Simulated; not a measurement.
# CsSnI3, mode at q = (0, -0.5, -0.5) of 20.4i cm⁻¹, pattern of space group no. 127: energy from the parent against largest atomic shift, fitted and tested on a withheld row

The database entry behind the starting cell lists a temperature of 500 K, so it need not match the best structure at ambient conditions.

System: CsSnI3, mode at q = (0, -0.5, -0.5) of 20.4i cm⁻¹, pattern of space group no. 127, 2 Cs, 2 Sn and 6 I in the cell. Cell as run: a = 6.137, b = 8.678, c = 8.678 Å, angles 90.0, 90.0, 90.0°, 10 atoms. From the study “CsSnI3 (Pm-3m): following an unstable mode”.

Method: DFT PBEsol, scalar-relativistic, plane waves, PAW; PAW set soft_1. Settings shared by all rows: cutoff 420 eV. Of the 3 patterns followed to their end from this parent, this one reaches the lowest energy. Another end point lies within 1 meV/atom; how such a difference moves with mesh and cutoff was not tested. Each path keeps the symmetry of its pattern, so a lower phase may lie along a pattern not tried.

Computed values, one withheld:

```tsv
largest atomic shift (Å)	energy from the parent (meV/atom)
0	0.000
0.04	-0.057
0.08	-0.226
0.14	-0.676
0.22	-1.583
0.32	-3.010
0.45	?
0.6	-5.175
```

Q: Fit the rows given and predict the energy from the parent at largest atomic shift = 0.45 Å.

**Law.** Measured from the parent, where it is zero, the energy is expanded in even powers of the amplitude, as for a mode whose two signs are alike. In symbols, E = c2 u² + c4 u⁴ + c6 u⁶, with energy from the parent in meV/atom.

**Fit.** Least squares on 6 rows gives c2 = -35.7203, c4 = 62.76 and c6 = -9.63209.

```tsv
largest atomic shift (Å)	computed	fit	computed − fit
0.04	-0.057	-0.0570	0.0000
0.08	-0.226	-0.2260	0.0000
0.14	-0.676	-0.6761	0.0001
0.22	-1.583	-1.5829	-0.0001
0.32	-3.010	-3.0100	0.0000
0.6	-5.175	-5.1750	0.0000
```

The quadratic term is negative, so the parent is unstable along this mode; the fit's minimum lies at u = 0.553 Å, 5.33 meV/atom down.

**Prediction.** At largest atomic shift = 0.45 Å the law predicts -4.7398 meV/atom. The computed value is -4.742 meV/atom, 0.0022 below the prediction (under 0.1 % of it). The row lies between fitted rows, so this is an interpolation.

Wall times in the study that this comes from, which may hold more runs than are used here (PBEsol, CsSnI3, cutoff 420 eV), all on 4 threads of Arm Neoverse V2, shared host:

| run | atoms | k-mesh | q-mesh | runs | wall time |
| --- | --- | --- | --- | --- | --- |
| SCF | 5 | 4×4×4 | – | 1 | 2 s |
| cell relaxation | 5 | 6×6×6 | – | 2 | 14 to 16 s each |
| DFPT phonons | 5 | 6×6×6 | – | 1 | 91 s |
| DFPT phonons | 5 | 6×6×6 | 2×2×2 | 3 | 7.6 to 8.7 min each |
| SCF | 5 | 6×6×6 | – | 2 | 3.7 to 4.5 s each |
| SCF | 10 | 6×4×4 | – | 8 | 16 to 23 s each |

[Logs are printed without paths, hosts, clocks, repeated set-up lines and the standing remarks that a program may print on its own settings, such as how far it seeks lower states.]

[Hosts, paths, dates, database ids (printed as entryN), source tags and the programs' standing remarks are cut or masked in the printed files.]
